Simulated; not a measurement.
# P_Mg (0) in a 72-atom cell of MgF2 (P4_2/mnm), part 2 of 2

One charge state (0) of a substitutional impurity in MgF2 (P4_2/mnm), run in a cell of 72 host atoms with 1 Mg taken out and 1 P put in.

Plane-wave PAW DFT, PBEsol; relaxation and single points of a defect supercell.

So far: Starting point; Relaxation, PBEsol.

### 3. Single point on the relaxed structure

Level of this step: plane-wave PAW DFT, PBEsol; single point of a neutral defect supercell on the structure relaxed with PBEsol; PAW set soft_1.

Defect states can disperse in a cell of this size, so the energy is taken again at a 2×2×2 shifted mesh, on the relaxed structure. This run also reports how far each state near the gap is spread, and the spin density at the nuclei.

The sampling is now a 2×2×2 shifted mesh.

Input file q0_M1.point/input.yaml:

```yaml
crystal:
  checkpoint: "../q0_M1.relax.run"
  host: checkpoint
basis:
  ecutwfc: 420
  xc_grid: 2
hamiltonian:
  xc: pbesol
  pseudopotentials: { kind: paw, paw: { folder: soft_1 }, xc_functional: pbe }
kpoints:
  mp_grid: { grid: [2, 2, 2], shift: [0.5, 0.5, 0.5] }
magnetization:
  spin_polarized: true
  initial_magnetization: 1
  spin_locking: { lock_magnetization: hard }
scf:
  occupations: { method: fermi_dirac, width: 0.01 }
  max_iter: 60
output:
  forces: true
  eigenvalues: true
  charged_corrections:
    epsilon: [2.03, 2.03, 2.06]
    static_epsilon: [5.73, 5.73, 4.84]
    defect_position: [0.5, 0.5, 0.666667]
  eigenstates: { localisation: true }
  populations: true
  efg: {}
  band_densities: [{ bands: [v1, v1] }, { bands: [c1, c1] }]
  write_density: true
  write_potential: true
  volumetric_format: npy
checkpoint:
  read: "../q0_M1.relax.run"
  write: "../q0_M1.point.run"
  compress: false
  write_wavefunctions: false
  write_every: 100000
```

The run is started by

```
dft run input.yaml --threads 4 --pin off --max-ram 15073MiB --backend cpu --events-out ev --progress --plain --runs-dir out
```

Numbers of over 12 decimals in the logs are rounded to 6 here.

The program printed:

```text
[...]
crystal.checkpoint: the structure is that of <dir>, a `relax` run, at its step 9: its result, under pbesol at a charge of 0 e; 72 atoms read, 0 with a starting moment; crystal.structure_sha256 for this input is
[...]
Crystal: 72 atoms, lattice volume = 791.292 Å³
Basis set: ecut = 420 eV, 15483 PW (Γ), exchange–correlation on 128×128×128 points (8 copies of the dense FFT grid, shifted against one another)
Bands: 358, of which v1, the nominal top of the filled ones, is band 286 counted from 1 (285 counted from 0)
Symmetry: 1 space group operations
[...]
k-points: 4 of 8 (time reversal used)
[...]
Stability of the state it starts from, as read at its close in the collinear treatment: not read negative (Ritz values of 1 − χ₀K, real part plus size of imaginary part, from 0.99 to 1.3, by its mixing steps under no symmetry); [...]
Starting moments: Σ|m| = 1 μB on 72 of 72 sites; this step starts from the density that it was given
[...]
iter 1 solved again at ethr=5.15e-8 eV; its pass at ethr=3.10e-3 eV (dr2=2.94e-4 eV) is discarded
[...]
SCF iter   4: F=-83250.303739 eV  HF=-83250.303739 eV  |F-HF|=5.68e-10  |Δ(HF+E_count)|=   9.28e-8  Δρ=4.29e-7 (↑4.29e-7 ↓3.62e-7)  dr2=3.33e-9  dr2_m=2.68e-10  M=1.000 μB ∫|m|=1.058 μB  ethr=9.03e-12  ⟨swp⟩=7.5  Hψ=15137  notcnv=0
SCF 1 converged in 4 iterations: F = -83250.303739 eV  dr2 = 3.33e-9
[...]
SCF converged after 4 iterations
Magnetization: 1.0000 μB (286.0000 up, 285.0000 down)
Absolute magnetization: 1.0641 μB (∫|ρ↑−ρ↓|, with the PAW one-centre terms)
[...]
Per-site moments (μB) at R_I (Å): [(-4.0738878772345215e-7, 0.820066), (1.5788374026163407e-6, 0.813322), (9.496364175457052e-5, 0.821075), [... 69 left out ...]
Free energy (F): -83250.303739 eV
[...]
Internal energy: -83250.303739 eV  (E = F + TS)
E sigma→0 (E₀):  -83250.303739 eV
Fermi energy:    7.287256 (↑ 7.839726, ↓ 5.851086) eV
[...]
--- Forces (eV/Å), atoms counted from 1 ---
  atom   1  Mg    -0.00147187    -0.00152960    -0.00059555
  atom   2  Mg     0.00542217    -0.00358035     0.00268290
  [... 12 atoms left out ...]
  atom  15  F      0.00610091    -0.00101155     0.01188412
  [... 12 atoms left out ...]
  atom  28  F      0.01433224     0.00529178     0.00736160
  [... 4 atoms left out ...]
  atom  33  F      0.00292236    -0.00074399     0.00055319
  atom  34  F     -0.01121031     0.00675762    -0.00147662
  [... 13 atoms left out ...]
  atom  48  F      0.01110479    -0.00436720    -0.00421474
  [... 5 atoms left out ...]
  atom  54  F     -0.01753291    -0.00062276    -0.01428315
  [... 1 atom left out ...]
  atom  56  Mg     0.00349497    -0.00205500     0.00675697
  [... 5 atoms left out ...]
  atom  62  Mg    -0.00814703     0.00195500    -0.00061224
  [... 5 atoms left out ...]
  atom  68  P      0.01318197     0.00360163    -0.00529241
  [... 2 atoms left out ...]
  atom  71  F     -0.01559448    -0.00839689    -0.01012252
  [... 1 atom left out ...]
  max |Σ_I F_I| component: 1.24e-5 eV/Å
--- PAW observables at the nuclei: V_zz in 10²¹ V/m², potentials from the cell's mean, atoms counted from 1 ---
  [... 28 lines on atoms farther from the defect left out ...]
  atom  15  F  V_zz =    +8.679127   η = 0.8077   by run symmetry: allowed
            electrostatic potential = -734.758419 V   contact ρ = 3116.668092 e/Å³   contact ρ_s (e/Å³): all electrons -0.073107, valence -0.049963
  [... 24 lines on atoms farther from the defect left out ...]
  atom  28  F  V_zz =    +7.657861   η = 0.8291   by run symmetry: allowed
[...]
atom  33  F  V_zz =    -4.892650   η = 0.3196   by run symmetry: allowed
[...]
atom  34  F  V_zz =    +5.040782   η = 0.3971   by run symmetry: allowed
[...]
atom  48  F  V_zz =    +5.018620   η = 0.4068   by run symmetry: allowed
[...]
atom  54  F  V_zz =    +7.414088   η = 0.8620   by run symmetry: allowed
[...]
atom  56  Mg V_zz =    -1.312292   η = 0.1907   by run symmetry: allowed
[...]
atom  62  Mg V_zz =    -1.327038   η = 0.2189   by run symmetry: allowed
[...]
atom  68  P  V_zz =   -26.621790   η = 0.0070   by run symmetry: allowed
[...]
atom  71  F  V_zz =    +8.180552   η = 0.8607   by run symmetry: allowed
[...]
--- Band table (eV; the first three rows and the last of 8) ---
[...]
[... further k-points left out ...]
--- Löwdin populations: 72 sites ---
  site symbol       q [e]    m [muB]
     0     Mg      8.3446     0.0000
     1     Mg      8.3437     0.0000
  [... 12 atoms left out ...]
    14      F      7.5952     0.0097
  [... 12 atoms left out ...]
    27      F      7.5976     0.0065
  [... 4 atoms left out ...]
    32      F      7.7758     0.0009
    33      F      7.7392     0.0586
  [... 13 atoms left out ...]
    47      F      7.7391     0.0587
  [... 5 atoms left out ...]
    53      F      7.6030     0.0061
  [... 1 atom left out ...]
    55     Mg      8.3476    -0.0004
  [... 5 atoms left out ...]
    61     Mg      8.3475    -0.0004
  [... 5 atoms left out ...]
    67      P      4.0886     0.8310
  [... 2 atoms left out ...]
    70      F      7.6053     0.0086
  [... 1 atom left out ...]
  spilling = 0.004363 (of n_electrons = 571.000000)
--- Band densities, each state counted as filled ---
  window                                       electrons  max residual (eV)  cut levels
  bands: [v1, v1]                    1.000000 + 1.000000             1.8e-4           0
  bands: [c1, c1]                    1.000000 + 1.000000             1.5e-4           0
```

It took 3.2 min on 4 threads of Arm Neoverse V1, shared host; peak memory 5.3 GiB; 12 min of CPU time.

Under PBEsol at a 2×2×2 shifted mesh the largest force component on this structure is 0.02 eV/Å.

States next to the filling edge at the first k-point, on the run's own zero (eigenstates.tsv). The participation number counts the atoms that a state is spread over, of 72; bands count from 0.

```tsv
spin	band	energy (eV)	occupation	participation	largest share on	share
down	279	2.009	1.00	35.2	F48	0.07
down	280	2.066	1.00	11.7	F48	0.16
down	281	2.106	1.00	14.3	F34	0.15
down	282	2.341	1.00	5.2	F48	0.34
down	283	2.367	1.00	6.6	F34	0.30
down	284	3.780	1.00	6.5	P68	0.29
down	285	7.924	0.00	2.5	P68	0.61
down	286	9.372	0.00	4.5	P68	0.43
down	287	9.443	0.00	5.0	P68	0.41
down	288	10.063	0.00	32.9	P68	0.13
down	289	11.113	0.00	57.3	F27	0.02
up	280	1.984	1.00	16.0	F23	0.12
up	281	2.051	1.00	25.8	F48	0.09
up	282	2.302	1.00	5.8	F48	0.31
up	283	2.333	1.00	7.8	F34	0.27
up	284	3.392	1.00	7.3	P68	0.25
up	285	6.652	1.00	2.5	P68	0.61
up	286	9.040	0.00	3.6	P68	0.48
up	287	9.127	0.00	4.1	P68	0.45
up	288	9.993	0.00	57.9	P68	0.07
up	289	11.093	0.00	56.9	F35	0.02
up	290	11.171	0.00	53.8	F5	0.03
```

Under PBEsol at the first k-point of a 2×2×2 shifted mesh, the highest filled state is spin up, spread over 3 of 72 atoms, and the lowest empty one, 1.27 eV above it, is spin down, spread over 3 of 72 atoms.

Valence electrons by atom (Löwdin), nearest atoms first, with the excess over far atoms of the same element, which can also hold differences between inequivalent host sites (the log counts sites from 0):

```tsv
atom	distance from the centre (Å)	electrons	excess
P68	0.01	4.089	-
F15	1.99	7.595	-0.181
F71	2.00	7.605	-0.171
F28	2.00	7.598	-0.179
F54	2.02	7.603	-0.173
F48	2.46	7.739	-0.037
F34	2.47	7.739	-0.037
Mg62	3.12	8.348	0.003
```

The largest moments in the atoms' spheres: P68 0.31, F48 0.06, F34 0.06, F15 0.01, F71 0.01, F28 0.01 μB.

Isotropic hyperfine couplings from the contact spin densities (Fermi contact term with core polarisation, no dipolar part), the largest:

```tsv
atom	isotope	distance from the centre (Å)	contact spin density (e/Å³)	A (MHz)
F48	19F	2.46	0.835	520.5
F34	19F	2.47	0.831	518.0
P68	31P	0.01	-0.636	-170.7
F71	19F	2.00	-0.0783	-48.8
F15	19F	1.99	-0.0731	-45.6
F54	19F	2.02	-0.0503	-31.4
F28	19F	2.00	-0.0491	-30.6
F33	19F	3.52	0.0136	8.5
F35	19F	3.53	0.0134	8.4
F53	19F	3.53	0.0132	8.2
```

Spin density in the ab plane at fractional z = 0.667, through the centre, with atoms of Mg and F and P within 0.45 Å of it.

Values in e/Å³, 13 rows by 16 columns, each cell a mean:
```
0.00 0.00 0.00 0.00 0.00 0.00 0.00 0.00 0.00 0.00 0.00 0.00 0.00 0.00 0.00 0.00
0.00 0.00 0.00 0.00 0.00 0.00 0.00 0.00 0.00 0.00 0.00 0.00 0.00 0.00 0.00 0.00
0.00 0.00 0.00 0.00 0.00 0.00 0.00 0.00 0.00 0.00 0.00 0.00 0.00 0.00 0.00 0.00
0.00 0.00 0.00 0.00 0.00 0.00 0.00 0.00 0.00 0.00 0.01 0.00 0.00 0.00 0.00 0.00
0.00 0.00 0.00 0.00 0.00 0.01 0.02 0.04 0.02 0.00 0.01 0.01 0.00 0.00 0.00 0.00
0.00 0.00 0.00 0.00 0.00 0.02 0.10 0.18 0.05 0.01 0.00 0.00 0.00 0.00 0.00 0.00
0.00 0.00 0.00 0.00 0.00 0.01 0.06 0.06 0.08 0.12 0.03 0.00 0.00 0.00 0.00 0.00
0.00 0.00 0.00 0.00 0.00 0.00 0.00 0.02 0.14 0.12 0.03 0.00 0.00 0.00 0.00 0.00
0.00 0.00 0.00 0.00 0.00 0.02 0.01 0.01 0.02 0.02 0.01 0.00 0.00 0.00 0.00 0.00
0.00 0.00 0.00 0.00 0.00 0.00 0.00 0.00 0.00 0.00 0.00 0.00 0.00 0.00 0.00 0.00
0.00 0.00 0.00 0.00 0.00 0.00 0.00 0.00 0.00 0.00 0.00 0.00 0.00 0.00 0.00 0.00
0.00 0.00 0.00 0.00 0.00 0.00 0.00 0.00 0.00 0.00 0.00 0.00 0.00 0.00 0.00 0.00
0.00 0.00 0.00 0.00 0.00 0.00 0.00 0.00 0.00 0.00 0.00 0.00 0.00 0.00 0.00 0.00
```
Columns run along a (9.3 Å), rows up along b (9.3 Å). Atoms in or near the plane, at fractional coordinates: Mg at (0.00, 0.00), F at (0.35, 0.35), F at (0.15, 0.15), Mg at (0.00, 0.50), F at (0.35, 0.85), F at (0.15, 0.65), Mg at (0.50, 0.00), F at (0.85, 0.35), F at (0.65, 0.15), P at (0.50, 0.50), F at (0.85, 0.85), F at (0.65, 0.65).

Valence density in the ab plane at fractional z = 0.667, through the centre, with atoms of Mg and F and P within 0.45 Å of it. It is the smooth field of the valence electrons, not physical close to the nuclei.

Ten steps, logarithmic in the rise over the least value, from '0' (0 e/Å³) to '9' (23 e/Å³), each cell a mean:
```
86100000011378610000001137
31000001332123100000133212
00000013675210000001367521
00000014786310000001478630
00000013565200000001366520
00011101232000001110123200
00245310000000024431000000
01478520000000147762000000
01478620000011247862000000
11355310001122235541000000
74122100001222222210000026
97200000001211221000000048
86100000012222221000001137
42000001333222210000133313
00000013675311100001367521
00000014786310000001478630
00000013565200000001366520
00011101222000001110123200
00245310000000024431000000
01478620000000147762000000
01478620000000147862000000
11345310000001135541000000
64111100000156411210000015
97200000000499710000000048
```
Columns run along a (9.3 Å), rows up along b (9.3 Å). Atoms in or near the plane, at fractional coordinates: Mg at (0.00, 0.00), F at (0.35, 0.35), F at (0.15, 0.15), Mg at (0.00, 0.50), F at (0.35, 0.85), F at (0.15, 0.65), Mg at (0.50, 0.00), F at (0.85, 0.35), F at (0.65, 0.15), P at (0.50, 0.50), F at (0.85, 0.85), F at (0.65, 0.65).

Electrostatic potential energy in the ab plane at fractional z = 0.667, through the centre, with atoms of Mg and F and P within 0.45 Å of it. With pseudopotentials it is smooth inside the atoms' cores, unlike the true potential.

Ten even steps from '_' (-46 eV) to '@' (11 eV), each cell a mean:
```
__..**%%@@@@@@@@@@@@%%==____..##%%@@@@@@@@@@@@%%==__
==**%%@@@@@@@@@@%%##%%##++==**%%@@@@@@@@@@%%##%%##++
%%%%@@@@@@@@@@##--::==%%%%%%%%@@@@@@@@@@%%--::==%%%%
@@@@@@@@@@@@@@**..__::%%@@@@@@@@@@@@@@@@**..__--%%@@
@@@@@@@@@@@@@@%%==--++@@@@@@@@@@@@@@@@@@%%----++@@@@
@@@@@@@@@@@@@@@@%%%%@@@@@@@@@@@@@@@@@@@@@@%%%%@@@@@@
@@@@@@**++%%@@@@@@@@@@@@@@@@@@@@**++##@@@@@@@@@@@@@@
@@@@**::..==%%@@@@@@@@@@@@@@@@**::..--%%@@@@@@@@@@@@
@@@@**....--@@@@@@@@@@@@@@@@@@**....--%%@@@@@@@@@@@@
##%%%%++==##@@@@@@@@@@%%****####++==##@@@@@@@@@@%%##
..--##%%@@@@@@@@@@@@%%++....::##%%@@@@@@@@@@@@%%**::
____**%%@@@@@@@@@@@@##::______++%%@@@@@@@@@@@@%%--__
__..**%%@@@@@@@@@@@@##--____..**%%@@@@@@@@@@@@%%==__
==**%%@@@@@@@@@@%%####**==--++%%@@@@@@@@@@%%##%%##++
%%%%@@@@@@@@@@##--..==%%%%%%%%@@@@@@@@@@%%--::==%%%%
@@@@@@@@@@@@@@**..__::%%@@@@@@@@@@@@@@@@**..__--%%@@
@@@@@@@@@@@@@@%%==--++@@@@@@@@@@@@@@@@@@%%==--++@@@@
@@@@@@@@@@@@@@@@%%%%@@@@@@@@@@@@@@@@@@@@@@%%%%@@@@@@
@@@@@@**++##@@@@@@@@@@@@@@@@@@@@##**%%@@@@@@@@@@@@@@
@@@@**::..--%%@@@@@@@@@@@@@@@@**::..==%%@@@@@@@@@@@@
@@@@**....--%%@@@@@@@@@@@@@@@@**....--%%@@@@@@@@@@@@
##%%%%++==##@@@@@@@@@@%%####%%%%++==##@@@@@@@@@@%%##
..--##@@@@@@@@@@@@@@%%**::..--##@@@@@@@@@@@@@@%%**::
____**%%@@@@@@@@@@@@%%--______**%%@@@@@@@@@@@@%%--__
```
Columns run along a (9.3 Å; values clipped at the 3rd and 97th percentile), rows up along b (9.3 Å). Atoms in or near the plane, at fractional coordinates: Mg at (0.00, 0.00), F at (0.35, 0.35), F at (0.15, 0.15), Mg at (0.00, 0.50), F at (0.35, 0.85), F at (0.15, 0.65), Mg at (0.50, 0.00), F at (0.85, 0.35), F at (0.65, 0.15), P at (0.50, 0.50), F at (0.85, 0.85), F at (0.65, 0.65).

From the caveats of place-levels on the PBEsol run of this state at a 2×2×2 shifted mesh, each cut to its opening words:

- charge 0 (1 μB): its alignment with the host at atomic sites is doubtful: the mean over the far sites moves by +0.0691 eV from their farther parts to their nearer, more than [...]
- charge 0 (1 μB): flagged: stability check not made

### 4. Outcome

```yaml
charge: 0
total_moment: 1.00 μB, locked in the input
energy_gained_in_the_first_finished_relaxation_of_this_state_as_set_up: 2.28 eV, from the randomly displaced start
largest_displacement_from_the_ideal_sites: 0.48 Å
neighbours_of_p68: F 1.98, F 2.00, F 2.01, F 2.02, F 2.47, F 2.47 Å
move_of_p68_off_its_site: 0.01 Å
highest_filled_state_at_the_first_k_point: spin up, spread over 3 of 72 atoms
lowest_empty_state_at_the_first_k_point: 1.27 eV above it, spin down, spread over 3 of 72 atoms
largest_contact_hyperfine_coupling: 520 MHz (19F, F48)
```

**Reading.** At charge 0 the cell relaxes by 2.28 eV from its start (a figure that depends in part on that start) in its first finished relaxation; after the last one (PBEsol) atoms stand up to 0.48 Å from the ideal sites; at the first k-point the highest filled state is spread over 3 of 72 atoms and the lowest empty one lies 1.27 eV above it. place-levels (PBEsol) holds charge 0 at 1 μB, and puts (+1/0) at 4.78 eV and (0/−1) at 5.78 eV above the valence top, with a gap of 6.89 eV. The energy fell by 2.276 eV from the randomly displaced start; against the sites as typed, F34 ends farthest off, by 0.48 Å, once the mean shift is taken out. What this leaves open: PBEsol makes the gap too small and tends to spread out bound carriers.

[Logs are printed without paths, hosts, clocks, repeated set-up lines and the standing remarks that a program may print on its own settings, such as how far it seeks lower states.]

[Hosts, paths, dates, database ids (printed as entryN), source tags and the programs' standing remarks are cut or masked in the printed files.]

[A defect's name tells the site on which it was built; relaxed atoms can leave that site.]

[For some hosts the program warned that the k-mesh of the response run may be too coarse for force constants and the static dielectric constant; such warnings are not shown here.]
